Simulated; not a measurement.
# The substitutional impurity Cl_N in GaN (F-43m) at charge 0, part 2 of 2

One charge state (0) of a substitutional impurity in GaN (F-43m), run in a cell of 54 host atoms with 1 N taken out and 1 Cl put in.

Plane-wave PAW DFT, r2SCAN; relaxation and single points of a defect supercell.

So far: The starting structure; Relaxing the atoms, r2SCAN.

## Step 3: Single point on the relaxed structure

Level of this step: plane-wave PAW DFT, r2SCAN; single point of a neutral defect supercell on the structure relaxed with r2SCAN; PAW set soft_1.

This run also reports how far each state near the gap is spread, and the spin density at the nuclei.

q0_M2.point/input.yaml reads:

```yaml
crystal:
  checkpoint: "../q0_M2.relax.run"
  host: checkpoint
basis:
  ecutwfc: 500
  xc_grid: 2
hamiltonian:
  xc: r2scan
  pseudopotentials: { kind: paw, paw: { folder: soft_1 } }
kpoints:
  mp_grid: { grid: [2, 2, 2], shift: [0.5, 0.5, 0.5] }
magnetization:
  spin_polarized: true
  initial_magnetization: 2
  spin_locking: { lock_magnetization: hard }
scf:
  occupations: { method: fixed }
  max_iter: 100
output:
  forces: true
  eigenvalues: true
  charged_corrections:
    epsilon: 6.0
    static_epsilon: 10.56
    defect_position: [0.416667, 0.416667, 0.416667]
  eigenstates: { localisation: true }
  populations: true
  efg: {}
  band_densities: [{ bands: [v1, v1] }, { bands: [c1, c1] }]
  write_density: true
  write_potential: true
  volumetric_format: npy
checkpoint:
  read: "../q0_M2.relax.run"
  write: "../q0_M2.point.run"
  compress: false
  write_wavefunctions: false
  write_every: 100000
```

Command:

```bash
> dft run input.yaml --threads 4 --pin off --max-ram 15073MiB --backend cpu --events-out ev --progress --plain --runs-dir out
```

Numbers of over 12 decimals in the logs are rounded to 6 here.

What it wrote:

```text
[...]
crystal.checkpoint: the structure is that of <dir>, a `relax` run, at its step 9: its result, under r2scan at a charge of 0 e; 54 atoms read, 0 with a starting moment; crystal.structure_sha256 for this input is
[...]
Crystal: 54 atoms, lattice volume = 614.353 Å³
Basis set: ecut = 500 eV, 15593 PW (Γ), exchange–correlation on 144×144×144 points (8 copies of the dense FFT grid, shifted against one another)
Bands: 299, of which v1, the nominal top of the filled ones, is band 244 counted from 1 (243 counted from 0)
Symmetry: 1 space group operations
[...]
k-points: 4 of 8 (time reversal used)
[...]
Stability of the state it starts from, as read at its close in the collinear treatment: not read, because the mixer in use, unlike msr1, does not test its closes by its own steps (another_mixer); its run was given moments
Starting moments: Σ|m| = 2 μB on 54 of 54 sites; this step starts from the density that it was given
[...]
SCF iter   1: F=—  HF=-113455.076326 eV  |F-HF|=—  |Δ(HF+E_count)|=         —  Δρ=6.92e-7 (↑6.62e-7 ↓6.92e-7)  dr2=1.21e-8  dr2_τ=3.16e-11  dr2_m=2.64e-11  M=2.000 μB ∫|m|=2.094 μB  β_m=1.20  ethr=9.94e-12  ⟨swp⟩=3.1  Hψ=5881  notcnv=0
[...]
SCF iter   2: F=-113455.076326 eV  HF=-113455.076326 eV  |F-HF|=1.50e-8  |Δ(HF+E_count)|=   1.55e-8  Δρ=4.98e-7 (↑4.85e-7 ↓4.98e-7)  dr2=6.63e-9  dr2_τ=1.72e-11  dr2_m=4.41e-12  M=2.000 μB ∫|m|=2.094 μB  ethr=2.48e-12  ⟨swp⟩=7.0  Hψ=11500  notcnv=0
SCF 1 converged in 2 iterations: F = -113455.076326 eV  dr2 = 6.63e-9
[...]
this state was not tested for a lower state beside it, because the mixer in use, unlike msr1, does not test its closes by its own steps (another_mixer; see scf.mixing.algorithm and scf.lower_state_search)
SCF converged after 2 iterations
Magnetization: 2.0000 μB (245.0000 up, 243.0000 down)
Absolute magnetization: 2.0831 μB (∫|ρ↑−ρ↓|, with the PAW one-centre terms)
[...]
Per-site moments (μB) at R_I (Å): [(0.00400212, 0.795120), (0.057161, 0.795120), (0.00440212, 0.795221), [... 51 left out ...]
Free energy (F): -113455.076326 eV
[...]
Internal energy: -113455.076326 eV  (E = F + TS)
E sigma→0 (E₀):  -113455.076326 eV
Fermi energy:    12.903641 (↑ 13.370632, ↓ 9.547841) eV
[...]
--- Forces (eV/Å), atoms counted from 1 ---
  atom   1  Ga     0.00154204    -0.00027358     0.00323869
  atom   2  N      0.00083915    -0.00085084     0.00276301
  [... 7 atoms left out ...]
  atom  10  N      0.00249713    -0.00160344    -0.00142098
  [... 11 atoms left out ...]
  atom  22  N     -0.00064691     0.00350519    -0.00009555
  [... 4 atoms left out ...]
  atom  27  Ga     0.00183761     0.00314529    -0.00336157
  atom  28  Cl    -0.00835967     0.00207437     0.00240918
  atom  29  Ga     0.00019538     0.00039815     0.00099371
  [... 3 atoms left out ...]
  atom  33  Ga     0.00653583    -0.00052434     0.00275358
  atom  34  N     -0.00218212     0.00399792    -0.00196204
  [... 5 atoms left out ...]
  atom  40  N     -0.00057893    -0.00040627     0.00238985
  [... 4 atoms left out ...]
  atom  45  Ga     0.00874467    -0.00048055    -0.00781318
  atom  46  N     -0.00137698    -0.00055498    -0.00041090
  [... 8 atoms left out ...]
  max |Σ_I F_I| component: 3.10e-3 eV/Å
--- PAW observables at the nuclei: V_zz in 10²¹ V/m², potentials from the cell's mean, atoms counted from 1 ---
  [... 18 lines on atoms farther from the defect left out ...]
  atom  10  N  V_zz =    +1.129278   η = 0.3255   by run symmetry: allowed
            electrostatic potential = -518.055822 V   contact ρ = 1412.673190 e/Å³   contact ρ_s (e/Å³): all electrons +0.665304, valence +0.659476
  [... 22 lines on atoms farther from the defect left out ...]
  atom  22  N  V_zz =    +1.128053   η = 0.3227   by run symmetry: allowed
[...]
atom  27  Ga V_zz =   +20.171809   η = 0.0452   by run symmetry: allowed
[...]
atom  28  Cl V_zz =    -2.336293   η = 0.1328   by run symmetry: allowed
[...]
atom  29  Ga V_zz =   +10.496046   η = 0.0149   by run symmetry: allowed
[...]
atom  33  Ga V_zz =   +19.990428   η = 0.0513   by run symmetry: allowed
[...]
atom  34  N  V_zz =    +1.198697   η = 0.3740   by run symmetry: allowed
[...]
atom  40  N  V_zz =    +1.213748   η = 0.4154   by run symmetry: allowed
[...]
atom  45  Ga V_zz =   +20.030180   η = 0.0517   by run symmetry: allowed
[...]
atom  46  N  V_zz =    +1.206795   η = 0.3749   by run symmetry: allowed
[...]
--- Band table (eV; the first three rows and the last of 8) ---
[...]
[... further k-points left out ...]
--- Löwdin populations: 54 sites ---
  site symbol       q [e]    m [muB]
     0     Ga     12.1727     0.0182
     1      N      5.8087     0.0719
  [... 7 atoms left out ...]
     9      N      5.8107     0.0250
  [... 11 atoms left out ...]
    21      N      5.8107     0.0251
  [... 4 atoms left out ...]
    26     Ga     12.2144     0.0347
    27     Cl      6.9381     0.0037
    28     Ga     12.3522     0.2528
  [... 3 atoms left out ...]
    32     Ga     12.2195     0.0422
    33      N      5.8112     0.0275
  [... 5 atoms left out ...]
    39      N      5.8109     0.0279
  [... 4 atoms left out ...]
    44     Ga     12.2200     0.0432
    45      N      5.8111     0.0278
  [... 8 atoms left out ...]
  spilling = 0.001848 (of n_electrons = 488.000000)
--- Band densities, each state counted as filled ---
  window                                       electrons  max residual (eV)  cut levels
  bands: [v1, v1]                    1.000000 + 1.000000             5.2e-5           0
  bands: [c1, c1]                    1.000000 + 1.000000             7.6e-5           0
```

It took 2.3 min on 4 threads of Intel Xeon Platinum 8259CL at 2.50GHz (Skylake/Cascade Lake), shared host; peak memory 4.8 GiB.

States next to the filling edge at the first k-point, on the run's own zero (eigenstates.tsv). The participation number counts the atoms that a state is spread over, of 54; bands count from 0.

```csv
spin,band,energy (eV),occupation,participation,largest share on,share
down,237,8.863,1.00,30.9,N2,0.06
down,238,8.916,1.00,27.0,N12,0.08
down,239,9.085,1.00,35.9,N30,0.05
down,240,9.090,1.00,34.3,N54,0.05
down,241,9.537,1.00,32.9,N4,0.05
down,242,9.548,1.00,31.9,N50,0.05
down,243,12.437,0.00,52.3,Ga29,0.03
down,244,13.676,0.00,23.0,Ga29,0.15
down,245,13.953,0.00,40.0,Ga45,0.06
down,246,14.093,0.00,34.7,Ga33,0.07
down,247,14.191,0.00,44.2,Ga27,0.06
up,239,9.028,1.00,36.2,N30,0.04
up,240,9.035,1.00,34.4,N54,0.05
up,241,9.483,1.00,32.3,N18,0.05
up,242,9.492,1.00,31.7,N6,0.05
up,243,12.023,1.00,27.7,Ga29,0.12
up,244,12.846,1.00,29.7,Ga29,0.12
up,245,13.722,0.00,36.0,Ga27,0.07
up,246,13.888,0.00,29.8,Ga33,0.08
up,247,14.048,0.00,40.2,Ga27,0.08
up,248,14.383,0.00,39.4,Cl28,0.06
up,249,14.553,0.00,46.7,Cl28,0.04
```

Under r2SCAN at the first k-point of a 2×2×2 shifted mesh, the highest filled state is spin up, spread over 30 of 54 atoms, and the lowest empty one, 0.41 eV below it, is spin down, spread over 52 of 54 atoms.

Valence electrons by atom (Löwdin), nearest atoms first, with the excess over far atoms of the same element, which can also hold differences between inequivalent host sites (the log counts sites from 0):

| atom | distance from the centre (Å) | electrons | excess |
| --- | --- | --- | --- |
| Cl28 | 0.06 | 6.938 | - |
| Ga27 | 2.32 | 12.214 | 0.029 |
| Ga33 | 2.33 | 12.220 | 0.034 |
| Ga45 | 2.33 | 12.220 | 0.035 |
| Ga29 | 2.55 | 12.352 | 0.167 |
| N22 | 3.20 | 5.811 | 0.000 |
| N10 | 3.20 | 5.811 | 0.000 |
| N46 | 3.20 | 5.811 | 0.001 |

The largest moments in the atoms' spheres: N30 0.07, N24 0.07, N12 0.07, N2 0.06, N8 0.06, N20 0.06 μB.

Contact couplings A = (2/3) μ0 ge μB gN μN ρs / (2S h), for each element's most abundant magnetic isotope:

```
atom  isotope  distance from the centre (Å)  contact spin density (e/Å³)  A (MHz)
Ga29     69Ga                          2.55                         5.37    428.0
Ga45     69Ga                          2.33                         1.47    117.1
Ga33     69Ga                          2.33                         1.44    114.7
Ga27     69Ga                          2.32                         1.19     94.5
Ga51     69Ga                          3.75                         1.01     80.6
Ga49     69Ga                          3.75                        0.969     77.3
Ga39     69Ga                          3.74                        0.936     74.6
Ga15     69Ga                          3.75                        0.932     74.3
Ga43     69Ga                          3.75                        0.884     70.4
Ga31     69Ga                          3.75                        0.877     69.9
```

Spin density in the ac plane at fractional y = 0.417, through the centre, with atoms of N and Cl within 0.45 Å of it.

Ten even steps from '_' (0.00 e/Å³) to '@' (0.15 e/Å³), each cell a mean:
```
______________________________________________________
______________________________________________________
__________..__________________________________________
__..______....______..________________________________
..==++..____..____::**--______________....____________
__::@@##__________..@@%%..____________..::..__________
__....==::__________::--....____________....__________
______________________________________________________
______________________________________________________
______________________________________________________
______________________________________________________
______________________________________________________
______________________________________________________
__......______________________________......__________
__..::::______________________________..::--..________
______..__________________________________..__________
______________________________________________________
______________________________________________________
______________________________________________________
______________________________________________________
__::..______________....______________....____________
__--==::____________::::..____________..::::__________
__::##**..__________......________________....________
____..::..____________________________________________
```
Columns run along a (9.5 Å), rows up along c (9.5 Å). Atoms in or near the plane, at fractional coordinates: N at (0.08, 0.09), N at (0.08, 0.42), N at (0.07, 0.75), N at (0.42, 0.08), Cl at (0.41, 0.42), N at (0.42, 0.75), N at (0.75, 0.08), N at (0.75, 0.42), N at (0.75, 0.75).

Valence density in the ac plane at fractional y = 0.417, through the centre, with atoms of N and Cl within 0.45 Å of it. It is the smooth field of the valence electrons, not physical close to the nuclei.

Ten even steps from '0' (0.1 e/Å³) to '9' (3.4 e/Å³), each cell a mean:
```
210110123111111123211111013
110000001100000001210000001
110000000110000000110000000
221000000222000001221000001
476200001367310001476300001
499721001389831001389820001
269841111148962101259951101
123421000013432122123431122
211110000000111123211111123
110000000000000001210000001
110000000110000000110000000
221000001332100001221000001
476200002444310001477300001
499720001431431000389830001
269941000244442000158951101
123431100023431000113431122
211111111000110001111110123
210000011100000000110000001
110000001100000000110000001
232000001221000000221000001
487300001365200001366200001
399820001389720000389720001
258841000269951001259951001
113331111124531122123531112
```
Columns run along a (9.5 Å), rows up along c (9.5 Å). Atoms in or near the plane, at fractional coordinates: N at (0.08, 0.09), N at (0.08, 0.42), N at (0.07, 0.75), N at (0.42, 0.08), Cl at (0.41, 0.42), N at (0.42, 0.75), N at (0.75, 0.08), N at (0.75, 0.42), N at (0.75, 0.75).

Electrostatic potential energy in the ac plane at fractional y = 0.417, through the centre, with atoms of N and Cl within 0.45 Å of it. With pseudopotentials it is smooth inside the atoms' cores, unlike the true potential.

Ten even steps from '_' (-38 eV) to '@' (14 eV), each cell a mean:
```
%%##@@@@@@@@####%%####@@@@@@@@####@@%%##@@@@@@@@%%##%%
####%%@@@@@@%%########%%@@@@@@@@########%%@@@@@@@@####
####%%@@@@@@@@@@%%##%%@@@@@@@@@@@@%%####%%@@@@@@@@@@%%
%%%%%%@@@@@@@@@@@@%%%%%%@@@@@@@@@@@@%%%%%%@@@@@@@@@@@@
++::--##@@@@%%@@@@**::::**@@@@@@@@@@**::--##@@@@@@@@@@
++____::%%%%####%%##..__..**@@@@@@@@**____..##@@@@@@@@
##--__..**%%######%%++..__==%%######%%==____++%%######
##%%**++##@@%%####%%@@##++**%%####%%##%%**++**%%####%%
%%##@@@@@@@@@@%%##%%@@@@@@@@@@%%##@@%%##@@@@@@@@##%%@@
####%%@@@@@@@@@@@@@@@@@@@@@@@@@@########%%@@@@@@%%####
##%%@@@@@@@@@@@@@@%%%%@@@@@@@@@@@@%%##%%%%@@@@@@@@@@%%
%%##%%@@@@@@@@@@%%====**%%@@@@@@@@@@%%##%%@@@@@@@@@@@@
++::--##@@@@@@@@##::....--%%@@@@@@@@**::::**@@@@@@@@@@
**____..##@@@@@@%%--..__..==%%@@@@@@**..__..##@@@@@@@@
%%==____++%%%%%%%%##::....::##%%%%%%%%==____==%%######
##%%**++##%%######%%##==--==##%%######%%**++**%%####%%
%%##@@@@@@%%########%%%%%%%%%%%%########%%@@@@@@####@@
####%%@@@@@@########%%@@@@@@@@@@%%########%%@@@@%%####
##%%%%@@@@@@@@%%####%%@@@@@@@@@@@@@@######%%@@@@@@@@%%
%%##%%@@@@@@@@@@%%%%%%@@@@@@@@@@@@@@%%%%%%@@@@@@@@@@@@
++..::**@@@@@@@@@@**::--##@@@@@@@@@@**----##@@@@@@@@@@
**____..##@@@@@@@@**____::##@@@@@@@@**..__..##@@@@@@@@
%%==....++%%####%%%%==____++%%####%%%%==____==%%%%##%%
##%%##**##%%########%%**==**%%########%%**==**%%######
```
Columns run along a (9.5 Å; values clipped at the 3rd and 97th percentile), rows up along c (9.5 Å). Atoms in or near the plane, at fractional coordinates: N at (0.08, 0.09), N at (0.08, 0.42), N at (0.07, 0.75), N at (0.42, 0.08), Cl at (0.41, 0.42), N at (0.42, 0.75), N at (0.75, 0.08), N at (0.75, 0.42), N at (0.75, 0.75).

From the caveats of place-levels on the r2SCAN run of this state at a 2×2×2 shifted mesh, each cut to its opening words:

- charge 0 (2 μB): its alignment with the host at atomic sites is doubtful: the mean over the far sites moves by -0.0994 eV from their farther parts to their nearer, more than [...]
- charge 0 (2 μB): its moments are held at its close (magnetization.spin_locking), by a field of 0.205 eV a Bohr magneton, and its energy and levels are of the state that this [...]
- charge 0 (2 μB): flagged: stability check not made

## Step 4: Results

```
charge                                                                 : 0
total moment                                                           : 2.00 μB, locked in the input
energy over the lowest state of this charge, uncorrected               : 0.41 eV
energy gained in the first finished relaxation of this state as set up : 7.45 eV, from the randomly displaced start
largest displacement from the ideal sites                              : 0.60 Å
neighbours of Cl28                                                     : Ga 2.35, Ga 2.35, Ga 2.35, Ga 2.49, N 3.16, N 3.16, N 3.16, N 3.20, N 3.20, N 3.20, N 3.20, N 3.20, N 3.21 Å
move of Cl28 off its site                                              : 0.06 Å
highest filled state at the first k-point                              : spin up, spread over 30 of 54 atoms
lowest empty state at the first k-point                                : 0.41 eV below it, spin down, spread over 52 of 54 atoms
```

In words: At charge 0 the cell relaxes by 7.45 eV from its start (a figure that depends in part on that start) in its first finished relaxation; after the last one (r2SCAN) atoms stand up to 0.60 Å from the ideal sites; at the first k-point the highest filled state is spread over 30 of 54 atoms and the lowest empty one lies 0.41 eV below it. place-levels (r2SCAN) holds charge 0 at 0 μB (lowest) and 2 μB (0.41 eV over the lowest), and puts (+1/0) at 3.03 eV (with band filling) (no change of the lowest state) and (0/−1) at 2.70 eV (with band filling) (no change of the lowest state) above the valence top, with a gap of 2.17 eV. Another run of this charge, with another spin or start, lies 0.41 eV lower under r2SCAN at a 2×2×2 shifted mesh, so this is not the ground state. The energy fell by 7.454 eV from the randomly displaced start; against the sites as typed, Ga29 ends farthest off, by 0.60 Å. Under r2SCAN the spin or a carrier reads as spread out; as far as it is, those hyperfine couplings shrink as the cell grows and aren't those of a centre alone. What this leaves open: r2SCAN makes the gap too small and tends to spread out bound carriers.

[Logs are printed without paths, hosts, clocks, repeated set-up lines and the standing remarks that a program may print on its own settings, such as how far it seeks lower states.]

[Hosts, paths, dates, database ids (printed as entryN), source tags and the programs' standing remarks are cut or masked in the printed files.]

[A defect's name tells the site on which it was built; relaxed atoms can leave that site.]

[For some hosts the program warned that the k-mesh of the response run may be too coarse for force constants and the static dielectric constant; such warnings are not shown here.]
